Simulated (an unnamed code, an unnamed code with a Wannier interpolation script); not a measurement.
# Settings in Wannier-interpolated G0W0: CsHgF3 (Pm-3m)

How do the Wannier model and the GW settings move the interpolated bands of CsHgF3 (Pm-3m)?

Method: maximally localised Wannier functions, LDA, plane waves, PAW, in the unnamed code.

### Step 1. Starting point

The structure is cubic, space group Pm-3m (No. 221). Conventional cell: a = 4.570 Å, b = 4.570 Å, c = 4.570 Å, α = 90.00°, β = 90.00°, γ = 90.00°. Nearest to Cs lie 12 F at 3.23 Å. Nearest to Hg lie 6 F at 2.29 Å. F has 2 Hg at 2.29 Å and 4 Cs at 3.23 Å nearest. Farther neighbours and most contacts between anions are not listed.

The cell and positions come from the Crystallography Open Database and are kept as given unless a step says otherwise. Spin-orbit coupling is left out unless a step names it. The default PAW set here is soft_2. Its files were made with PBE.

### Step 2. Wannier model on 8×8×8

Localised functions give a small Hamiltonian that interpolates between mesh points at no cost.

The input, input.yaml:

```yaml
crystal:
  lattice:
    - [4.57, 0.0, 0.0]
    - [0.0, 4.57, 0.0]
    - [0.0, 0.0, 4.57]
  atoms:
    - { symbol: Cs, position: [0.0, 0.0, 0.0] }
    - { symbol: Hg, position: [0.5, 0.5, 0.5] }
    - { symbol: F, position: [0.0, 0.5, 0.5] }
    - { symbol: F, position: [0.5, 0.0, 0.5] }
    - { symbol: F, position: [0.5, 0.5, 0.0] }
kpoints:
  mp_grid: { grid: [4, 4, 4] }
hamiltonian:
  xc: lda
scf:
  occupations: { method: fixed }
  n_extra_bands: 50
output:
  wannier:
    kmesh: [8, 8, 8]
    projections:
      - { species: Cs, l: p, shell: 5 }
      - { species: F, l: p, shell: 2 }
      - { species: Hg, l: s, shell: 6 }
      - { species: Hg, l: d, shell: 5 }
    minimise: true
    write_hr: true
    seedname: w
    conv_tol: 1.0e-07
    max_iter: 4000
    disentanglement:
      window: [-1.43, 13.66]
      frozen_window: [-1.43, 6.25]
      conv_tol: 1.0e-08
```

Command:

```
$ dft run input.yaml --threads 4 --pin off --max-ram 18432MiB --backend cpu --events-out ev --progress --plain --runs-dir out
```

Numbers of over 12 decimals in the logs are rounded to 6 here.

The program printed:

```text
scf.n_extra_bands = 50 over 25 filled bands (N_el = 50.0): the run solves 75 bands
Engine: dft, aarch64-unknown-linux-gnu
Pseudopotentials: kind: paw
Pseudopotential: Cs, paw, valence charge 9, recommended cutoff 420 eV (normal), Cs.paw
Pseudopotential: Hg, paw, valence charge 20, recommended cutoff 420 eV (normal), Hg.paw
Pseudopotential: F, paw, valence charge 7, recommended cutoff 420 eV (normal), F.paw
Functional definition: SPW92
  exchange = slater_x
  correlation = pw_c
Crystal: 5 atoms, lattice volume = 95.444 Å³
Basis set: ecut = 420 eV, 1863 PW (Γ)
Bands: 75, of which v1, the nominal top of the filled ones, is band 25 counted from 1 (24 counted from 0)
Symmetry: 48 space group operations
Space group: Pm-3m (ITA 221), of the structure as read, at distance tolerance 4.6e-5 Å
k-points: 10 of 64
Non-local potential: Cs, projectors of the file, l = 0: 3, l = 1: 2, l = 2: 2, l = 3: 2
Non-local potential: Hg, projectors of the file, l = 0: 3, l = 1: 2, l = 2: 2, l = 3: 1
Non-local potential: F, projectors of the file, l = 0: 2, l = 1: 2, l = 2: 1
PAW form: soft (Blöchl's): semilocal exchange-correlation on the pseudo side does not see the compensation charge
PAW frozen core: Cs, regenerated for the run's functional, and the local potential with it (the file was generated under x = pbe(κ = 0.804, μ = 0.219515), c = pbe(β = 0.066725))
PAW frozen core: Hg, regenerated for the run's functional, and the local potential with it (the file was generated under x = pbe(κ = 0.804, μ = 0.219515), c = pbe(β = 0.066725))
PAW frozen core: F, regenerated for the run's functional, and the local potential with it (the file was generated under x = pbe(κ = 0.804, μ = 0.219515), c = pbe(β = 0.066725))
PAW one-centre angular grid: Cs, 194 points (default); XC on 64 Gauss nodes
PAW one-centre angular grid: Hg, 590 points (default); XC on 64 Gauss nodes
PAW one-centre angular grid: F, 110 points (default); XC on 64 Gauss nodes
Initial density: superposition of atomic densities (neutral atoms: chi_scale 0, normalization atom), corrected by the library's trained network
Initial wavefunctions: pseudopotential atomic-orbital guess
Functional: x = slater, c = lda
SCF iter   1: F=—  HF=-21410.228031 eV  |F-HF|=—  |Δ(HF+E_count)|=         —  Δρ=1.75e-2  dr2=2.15e-1  ethr=1.77e-3  ⟨swp⟩=4.7  Hψ=2539  notcnv=0  defer=472
preconditioner: auto → Resta (q_TF=auto, 2.450 Å⁻¹)  ε∞=1.8  [insulator: Δε(μ)=0.218 eV  Ē_g=27.357 eV  n_scr=26 (ndim 8)  ℏωp=24.6 eV  f_vac=0.067  ε∞_Penn≈1.8]
SCF iter   2: F=—  HF=-21410.179000 eV  |F-HF|=—  |Δ(HF+E_count)|=   4.90e-2  Δρ=8.03e-3  dr2=3.00e-2  ethr=4.31e-4  ⟨swp⟩=2.1  Hψ=973  notcnv=0  defer=473
SCF iter   3: F=—  HF=-21410.170605 eV  |F-HF|=—  |Δ(HF+E_count)|=   8.39e-3  Δρ=1.78e-3  dr2=1.75e-3  ethr=5.99e-5  ⟨swp⟩=2.2  Hψ=543  notcnv=0  defer=473
SCF iter   4: F=—  HF=-21410.170126 eV  |F-HF|=—  |Δ(HF+E_count)|=   4.79e-4  Δρ=4.17e-4  dr2=1.12e-4  ethr=3.50e-6  ⟨swp⟩=1.0  Hψ=314  notcnv=0  defer=463
SCF iter   5: F=—  HF=-21410.170109 eV  |F-HF|=—  |Δ(HF+E_count)|=   1.75e-5  Δρ=5.23e-5  dr2=1.76e-6  ethr=2.25e-7  ⟨swp⟩=2.5  Hψ=444  notcnv=0  defer=436
SCF iter   6: F=—  HF=-21410.170109 eV  |F-HF|=—  |Δ(HF+E_count)|=   6.30e-7  Δρ=6.88e-6  dr2=2.25e-8  ethr=2.00e-10  ⟨swp⟩=13.9  Hψ=5621  notcnv=0
SCF iter   7: F=-21410.170109 eV  HF=-21410.170109 eV  |F-HF|=4.29e-10  |Δ(HF+E_count)|=   4.79e-9  Δρ=1.04e-6  dr2=6.36e-10  ethr=4.49e-11  ⟨swp⟩=1.0  Hψ=1341  notcnv=0
SCF 1 converged in 7 iterations: F = -21410.170109 eV  dr2 = 6.36e-10
[...]
NSCF: frozen V_eff on 38 k-points
the Wannier pass solved 38 of the 512 points of its mesh, and has the states at the others by symmetry: states obtained by the crystal's operations at points that were solved too leave a residual of 4.90e-13 eV (read by the count's bands and the next), within 5.56e-6 eV
SCF converged after 7 iterations
Free energy (F): -21410.170109 eV
Harris-Foulkes:  -21410.170109 eV  (|F-HF|=4.29e-10)
Internal energy: -21410.170109 eV  (E = F + TS)
E sigma→0 (E₀):  -21410.170109 eV
Fermi energy:    5.309900 eV
--- Per-component energies (eV) ---
  E_band       = -617.507451
  E_kinetic    = 1356.973331
  E_local      = -5766.650885  (includes V_loc(G=0)·N_el)
  E_nonlocal   = 344.513705
  E_hartree    = 2402.460845
  E_xc         = -623.125078
  E_vxc        = -688.132133  (∫ρ·V_xc dr)
  E_paw        = -15119.854320  (= ΣΔE_a)
  E_vpaw       = -669.140988  (= ΣTr[D̂ρ^β])
  E_aug_tail   = 0.006934  (compensation charges beyond the density's cutoff)
  E_ewald      = -4005.681046
  E_core_change = 1.186404  (= ΣΔE_core)
  E_smearing   = -0.000000  (= −TS)
  E_closure    = 0.000000  (closes the sum)
  Σ components = -21410.170109   (vs F -21410.170109, Δ=0.00e0)
--- Band table (eV; the first three rows and the last of 10) ---
  k-point 0: bands = [... 21 lower, 2.8751, 3.1536, 3.1536, 3.1536, 5.7519, 11.7226, 11.7226, 12.9250, ... 46 higher]
  k-point 1: bands = [... 21 lower, 2.9011, 3.0172, 3.2339, 3.2339, 6.9523, 11.9898, 12.0824, 13.4168, ... 46 higher]
  k-point 2: bands = [... 21 lower, 2.8353, 3.2665, 3.3970, 3.3970, 8.4176, 11.3878, 12.4867, 13.6807, ... 46 higher]
  k-point 9: bands = [... 21 lower, 3.6115, 3.6115, 5.3099, 5.3099, 10.7046, 11.2005, 11.2005, 11.2005, ... 46 higher]
Wannier search: line search 1 of at most 4000: gauge-dependent spread (as the search counts it) 0.2602207 Å², largest recent change 2.0e-1 Å² and fall left 2.2e-5 Å² against conv_tol 1.0e-7 Å², 0 stops escaped
```

It took 15 s on 4 threads of Arm Neoverse V1, shared host; peak memory 1.6 GiB.

Numbers from this step:

| Item | Value |
| --- | --- |
| gauge-invariant spread | 15.90 Å² |
| diagonal spread | 7.23e-27 Å² |
| off-diagonal spread | 0.2599 Å² |
| total spread | 16.16 Å² |
| least projectability | 0.7333 |
| localisation steps | 19 |
| disentanglement steps | 45 |
| r.m.s. interpolation error | 1.75e-4 eV |
| r.m.s. error near the gap | 4.12e-4 eV |

Near the gap the model misses directly solved bands by 0.4 meV r.m.s. and by 3 meV at most in the window tested. This tests the starting bands, not the corrections carried with them.

### Step 3. Wannier model on 4×4×4

input.yaml, as its differences from that of step 2:

```diff
@@ -20,3 +20,3 @@
   wannier:
-    kmesh: [8, 8, 8]
+    kmesh: [4, 4, 4]
     projections:
```

The program printed:

```text
[...]
Crystal: 5 atoms, lattice volume = 95.444 Å³
Basis set: ecut = 420 eV, 1863 PW (Γ)
Bands: 75, of which v1, the nominal top of the filled ones, is band 25 counted from 1 (24 counted from 0)
Symmetry: 48 space group operations
[...]
k-points: 10 of 64
[...]
SCF iter   1: F=—  HF=-21410.228031 eV  |F-HF|=—  |Δ(HF+E_count)|=         —  Δρ=1.75e-2  dr2=2.15e-1  ethr=1.77e-3  ⟨swp⟩=4.7  Hψ=2539  notcnv=0  defer=472
[...]
SCF iter   7: F=-21410.170109 eV  HF=-21410.170109 eV  |F-HF|=4.29e-10  |Δ(HF+E_count)|=   4.79e-9  Δρ=1.04e-6  dr2=6.36e-10  ethr=4.49e-11  ⟨swp⟩=1.0  Hψ=1341  notcnv=0
SCF 1 converged in 7 iterations: F = -21410.170109 eV  dr2 = 6.36e-10
[...]
NSCF: frozen V_eff on 13 k-points
[...]
SCF converged after 7 iterations
Free energy (F): -21410.170109 eV
[...]
Internal energy: -21410.170109 eV  (E = F + TS)
E sigma→0 (E₀):  -21410.170109 eV
Fermi energy:    5.309900 eV
[...]
--- Band table (eV; the first three rows and the last of 10) ---
  k-point 0: bands = [... 21 lower, 2.8751, 3.1536, 3.1536, 3.1536, 5.7519, 11.7226, 11.7226, 12.9250, ... 46 higher]
  k-point 1: bands = [... 21 lower, 2.9011, 3.0172, 3.2339, 3.2339, 6.9523, 11.9898, 12.0824, 13.4168, ... 46 higher]
  k-point 2: bands = [... 21 lower, 2.8353, 3.2665, 3.3970, 3.3970, 8.4176, 11.3878, 12.4867, 13.6807, ... 46 higher]
  k-point 9: bands = [... 21 lower, 3.6115, 3.6115, 5.3099, 5.3099, 10.7046, 11.2005, 11.2005, 11.2005, ... 46 higher]
[...]
```

It took 4.7 s on 4 threads; peak memory 0.46 GiB.

Numbers from this step:

```yaml
gauge_invariant_spread: 15.35 Å²
diagonal_spread: 9.04e-29 Å²
off_diagonal_spread: 0.3061 Å²
total_spread: 15.65 Å²
least_projectability: 0.7333
localisation_steps: 19
disentanglement_steps: 22
r_m_s_interpolation_error: 0.002513 eV
r_m_s_error_near_the_gap: 0.004115 eV
```

Near the gap the model misses directly solved bands by 4.1 meV r.m.s. and by 21 meV at most in the window tested. This tests the starting bands, not the corrections carried with them.

Frozen up to 0.94 eV; above it the model need not follow the bands. The electronic bands at the labelled points (eV, zero at the valence-band top; v1 is the highest filled band, c1 the lowest empty one):

| point | v4 | v3 | v2 | v1 | c1 |
| --- | --- | --- | --- | --- | --- |
| Γ | -2.43 | -2.16 | -2.16 | -2.16 | 0.44 |
| halfway | -2.41 | -2.29 | -2.08 | -2.08 | 1.68 |
| X | -2.47 | -2.04 | -1.91 | -1.91 | 3.11 |
| halfway | -2.26 | -1.99 | -1.98 | -0.79 | 3.49 |
| M | -2.07 | -2.06 | -2.06 | 0.00 | 4.10 |
| halfway | -2.24 | -2.23 | -2.13 | -1.28 | 2.43 |
| Γ | -2.43 | -2.16 | -2.16 | -2.16 | 0.44 |
| halfway | -2.05 | -2.05 | -1.30 | -1.30 | 2.97 |
| R | -1.70 | -1.70 | 0.00 | 0.00 | 5.39 |
| halfway | -2.05 | -1.85 | -1.34 | -0.62 | 3.82 |
| X | -2.47 | -2.04 | -1.91 | -1.91 | 3.11 |
| jump to R | -1.70 | -1.70 | 0.00 | 0.00 | 5.39 |
| halfway | -1.86 | -1.86 | -1.07 | 0.00 | 4.53 |
| M | -2.07 | -2.06 | -2.06 | 0.00 | 4.10 |

The same for Kohn-Sham, solved directly:

| point | v4 | v3 | v2 | v1 | c1 |
| --- | --- | --- | --- | --- | --- |
| Γ | -2.43 | -2.16 | -2.16 | -2.16 | 0.44 |
| X | -2.47 | -2.04 | -1.91 | -1.91 | 3.11 |
| M | -2.07 | -2.06 | -2.06 | 0.00 | 4.10 |
| Γ | -2.43 | -2.16 | -2.16 | -2.16 | 0.44 |
| R | -1.70 | -1.70 | 0.00 | 0.00 | 5.39 |
| X | -2.47 | -2.04 | -1.91 | -1.91 | 3.11 |
| R | -1.70 | -1.70 | 0.00 | 0.00 | 5.39 |
| M | -2.07 | -2.06 | -2.06 | 0.00 | 4.10 |

### Step 4. A faulty Wannier input

input.yaml, as its differences from that of step 3:

```diff
@@ -31,5 +31,2 @@
     max_iter: 4000
-    disentanglement:
-      window: [-1.43, 13.66]
-      frozen_window: [-1.43, 6.25]
-      conv_tol: 1.0e-08
+    disentanglement: { window: [-1.43, 13.66] }
```

The program printed:

```text
[...]
Crystal: 5 atoms, lattice volume = 95.444 Å³
Basis set: ecut = 420 eV, 1863 PW (Γ)
Bands: 75, of which v1, the nominal top of the filled ones, is band 25 counted from 1 (24 counted from 0)
Symmetry: 48 space group operations
[...]
k-points: 10 of 64
[...]
SCF iter   1: F=—  HF=-21410.228031 eV  |F-HF|=—  |Δ(HF+E_count)|=         —  Δρ=1.75e-2  dr2=2.15e-1  ethr=1.77e-3  ⟨swp⟩=4.7  Hψ=2539  notcnv=0  defer=472
[...]
SCF iter   7: F=-21410.170109 eV  HF=-21410.170109 eV  |F-HF|=4.29e-10  |Δ(HF+E_count)|=   4.79e-9  Δρ=1.04e-6  dr2=6.36e-10  ethr=4.49e-11  ⟨swp⟩=1.0  Hψ=1341  notcnv=0
SCF 1 converged in 7 iterations: F = -21410.170109 eV  dr2 = 6.36e-10
[...]
SCF converged after 7 iterations
Free energy (F): -21410.170109 eV
[...]
Internal energy: -21410.170109 eV  (E = F + TS)
E sigma→0 (E₀):  -21410.170109 eV
Fermi energy:    5.309900 eV
[...]
--- Band table (eV; the first three rows and the last of 10) ---
  k-point 0: bands = [... 21 lower, 2.8751, 3.1536, 3.1536, 3.1536, 5.7519, 11.7226, 11.7226, 12.9250, ... 46 higher]
  k-point 1: bands = [... 21 lower, 2.9011, 3.0172, 3.2339, 3.2339, 6.9523, 11.9898, 12.0824, 13.4168, ... 46 higher]
  k-point 2: bands = [... 21 lower, 2.8353, 3.2665, 3.3970, 3.3970, 8.4176, 11.3878, 12.4867, 13.6807, ... 46 higher]
  k-point 9: bands = [... 21 lower, 3.6115, 3.6115, 5.3099, 5.3099, 10.7046, 11.2005, 11.2005, 11.2005, ... 46 higher]
[...]
```

It took 5 s on 4 threads; peak memory 0.47 GiB.

This step gave:

```yaml
gauge_invariant_spread: 15.01 Å²
diagonal_spread: 5.62e-29 Å²
off_diagonal_spread: 0.2153 Å²
total_spread: 15.22 Å²
least_projectability: 0.7064
localisation_steps: 19
disentanglement_steps: 53
r_m_s_interpolation_error: 0.02550 eV
r_m_s_error_near_the_gap: 0.03535 eV
```

No frozen window. The electronic bands at the labelled points (eV, zero at the valence-band top; v1 is the highest filled band, c1 the lowest empty one):

| point | v4 | v3 | v2 | v1 | c1 |
| --- | --- | --- | --- | --- | --- |
| Γ | -2.43 | -2.16 | -2.16 | -2.16 | 0.61 |
| halfway | -2.41 | -2.28 | -2.08 | -2.08 | 1.79 |
| X | -2.47 | -2.04 | -1.91 | -1.91 | 3.11 |
| halfway | -2.26 | -1.99 | -1.97 | -0.78 | 3.49 |
| M | -2.06 | -2.06 | -2.04 | 0.00 | 4.10 |
| halfway | -2.23 | -2.19 | -2.13 | -1.27 | 2.49 |
| Γ | -2.43 | -2.16 | -2.16 | -2.16 | 0.61 |
| halfway | -2.04 | -2.04 | -1.28 | -1.28 | 3.01 |
| R | -1.70 | -1.70 | 0.00 | 0.00 | 5.39 |
| halfway | -2.05 | -1.85 | -1.30 | -0.62 | 3.82 |
| X | -2.47 | -2.04 | -1.91 | -1.91 | 3.11 |
| jump to R | -1.70 | -1.70 | 0.00 | 0.00 | 5.39 |
| halfway | -1.86 | -1.86 | -1.03 | 0.00 | 4.54 |
| M | -2.06 | -2.06 | -2.04 | 0.00 | 4.10 |

The same for Kohn-Sham, solved directly:

(Unchanged from step 3.)

The fault put into this input: nothing frozen.

### Step 5. G0W0: 4×4×4 mesh, 359 empty bands, screening to 140 eV

Now the one-shot GW correction: screening in the RPA, then the self-energy of the levels asked for.

This step: G0W0 on LDA, plane waves, PAW.

input.yaml, the sections that differ from step 4:

```yaml
scf:
  occupations: { method: fixed }
gw:
  n_empty_bands: 359
  ecut_chi: 140.0
  qp_bands: [v17, c1]
  screening: { model: contour_deformation }
# crystal, kpoints, hamiltonian: as in step 4
# output: removed
```

The program printed:

```text
[...]
Crystal: 5 atoms, lattice volume = 95.444 Å³
Basis set: ecut = 420 eV, 1863 PW (Γ)
Bands: 30, of which v1, the nominal top of the filled ones, is band 25 counted from 1 (24 counted from 0)
Symmetry: 48 space group operations
[...]
k-points: 10 of 64
[...]
9    22      3.6115   -32.3174     5.9561   -25.1811  0.7152     2.3790     2.4312  root
     9    23      3.6115   -32.3174     5.9561   -25.1811  0.7152     2.3790     2.4312  root
     9    24      5.3099   -34.4053     4.6897   -28.8754  0.7385     4.4524     4.4698  root
     9    25      5.3099   -34.4053     4.6897   -28.8754  0.7385     4.4524     4.4698  root
     9    26     10.7046   -15.8267    -4.8362   -21.9297  0.6871    12.0981    11.9714  root ?
[key lines of the parts left out:]
SCF converged after 7 iterations
Free energy (F): -21410.170109 eV
Fermi energy:    5.309929 eV
```

Elapsed: 4.2 min, on 4 threads; peak memory 1.2 GiB.

The G0W0 gap on the mesh is 2.356 eV.

### Step 6. G0W0: 2×2×2 mesh, 359 empty bands, screening to 140 eV

input.yaml, as its differences from that of step 5:

```diff
@@ -12,3 +12,3 @@
 kpoints:
-  mp_grid: { grid: [4, 4, 4] }
+  mp_grid: { grid: [2, 2, 2] }
 hamiltonian:
```

The program printed:

```text
[...]
Crystal: 5 atoms, lattice volume = 95.444 Å³
Basis set: ecut = 420 eV, 1863 PW (Γ)
Bands: 30, of which v1, the nominal top of the filled ones, is band 25 counted from 1 (24 counted from 0)
Symmetry: 48 space group operations
[...]
k-points: 4 of 8
[...]
3    22      3.6098   -32.3580     6.0768   -25.1487  0.7002     2.4155     2.4773  root
     3    23      3.6098   -32.3580     6.0768   -25.1487  0.7002     2.4155     2.4773  root
     3    24      5.2953   -34.4383     4.8109   -28.8554  0.7157     4.5000     4.5233  root
     3    25      5.2953   -34.4383     4.8109   -28.8554  0.7157     4.5000     4.5233  root
     3    26     10.6992   -15.8603    -5.0219   -21.9389  0.6385    11.9198    11.7559  root ?
[key lines of the parts left out:]
SCF converged after 7 iterations
Free energy (F): -21410.233482 eV
Fermi energy:    5.295291 eV
```

It took 27 s on 4 threads; peak memory 1.2 GiB.

The G0W0 gap on the mesh is 2.262 eV.

### Step 7. G0W0: 4×4×4 mesh, 166 empty bands, screening to 84 eV, plasmon pole

input.yaml, the sections that differ from step 6:

```yaml
kpoints:
  mp_grid: { grid: [4, 4, 4] }
gw:
  n_empty_bands: 166
  ecut_chi: 84
  qp_bands: [v17, c1]
  screening: { model: godby_needs }
# crystal, hamiltonian, scf: as in step 6
```

The program printed:

```text
[...]
Crystal: 5 atoms, lattice volume = 95.444 Å³
Basis set: ecut = 420 eV, 1863 PW (Γ)
Bands: 30, of which v1, the nominal top of the filled ones, is band 25 counted from 1 (24 counted from 0)
Symmetry: 48 space group operations
[...]
k-points: 10 of 64
[...]
0    16      1.4094   -35.9768     5.3112   -29.2209  0.8261    -0.0677    -0.0354  root
[...]
9    23      3.6115   -32.3174     6.0023   -25.1811  0.7818     2.4694     2.4774  root
     9    24      5.3099   -34.4053     4.8926   -28.8754  0.7953     4.6706     4.6727  root
     9    25      5.3099   -34.4053     4.8926   -28.8754  0.7953     4.6706     4.6727  root
     9    26     10.7046   -15.8267    -4.0744   -21.9297  0.7871    12.7326    12.7332  root
[key lines of the parts left out:]
SCF converged after 7 iterations
Free energy (F): -21410.170109 eV
Fermi energy:    5.309929 eV
```

The job ended after 66 s (4 threads; peak memory 0.62 GiB).

The G0W0 gap on the mesh is 2.352 eV.

### Step 8. Interpolated results

Times are wall times on 4 threads of Arm Neoverse V1, shared host, good to a factor of about two.

| GW mesh | empty bands | cutoff (eV) | frequency | gap on mesh (eV) | gap over zone (eV) | direct gap (eV) | valence width (eV) | GW time |
| --- | --- | --- | --- | --- | --- | --- | --- | --- |
| 4×4×4 | 359 | 140 | contour deformation | 2.356 | 2.356 | 4.749 | 7.466 | 4.2 min |
| 2×2×2 | 359 | 140 | contour deformation | 2.262 | 2.255 | 4.721 | 7.264 | 27 s |
| 4×4×4 | 166 | 84 | plasmon pole | 2.352 | 2.352 | 4.953 | 7.694 | 66 s |

### Step 9. What came out

| Quantity | Value |
| --- | --- |
| 4×4×4 mesh, 359 empty bands, screening to 140 eV | 2.36 eV |
| 2×2×2 mesh, 359 empty bands, screening to 140 eV | 2.25 eV |
| 4×4×4 mesh, 166 empty bands, screening to 84 eV, plasmon pole | 2.35 eV |

What this shows: The largest change, −0.10 eV in the gap over the zone, comes with 2×2×2 mesh, 359 empty bands, screening to 140 eV. The first run is a reference, not a converged one, and where a row moves several settings no single cause can be named. Rows on another GW mesh add that mesh's corrections to the bands of the one model. Coarser Wannier mesh (4×4×4): the miss near the gap goes from under 1 (the model on 8×8×8) to 4 meV and the total spread from 16.2 to 15.7 Å². Nothing frozen (4×4×4): the miss near the gap goes from 4 (the model on 4×4×4) to 35 meV and the total spread from 15.7 to 15.2 Å². With 2×2×2 mesh, 359 empty bands, screening to 140 eV the gap over the zone moves by −0.10 eV and that on the mesh by −0.09 eV. With 4×4×4 mesh, 166 empty bands, screening to 84 eV, plasmon pole the gap over the zone moves by −0.004 eV and that on the mesh by −0.004 eV. Gaps over the zone and on the mesh differ where an edge lies off the mesh, or where a GW run starts from another density: the starting gap over the zone is 0.442 eV, on the GW meshes it is 0.442 eV and 0.449 eV. The 4×4×4 mesh is coarse for this cell (its supercell is 18 Å along the shortest edge). The RPA ε∞ on it, from the LDA start, is 3.33; such meshes misread the long-range screening, most where the gap is narrow. This is the ideal cubic cell; many perovskites, halides above all, are cubic only on average, and local tilts or off-centring can widen the gap. A d shell, filled or nearly so, lies near the gap. One-shot GW converges very slowly in bands there, not always from below, and on a semilocal start the gap tends to come out low; starts rich in exact exchange can overshoot instead. The many-body steps are scalar-relativistic: spin-orbit coupling is not in them.

[Paths, hosts, dates, memory and timing lines, banners, echoed tables and standing remarks are left out of the program output.]

[Logs are printed without paths, hosts, clocks, repeated set-up lines and the standing remarks that a program may print on its own settings, such as how far it seeks lower states.]

[Runs of the session that timed out or met a known fault of the program may be left out.]

[Hosts, paths, dates, database ids (printed as entryN), source tags and the programs' standing remarks are cut or masked in the printed files.]
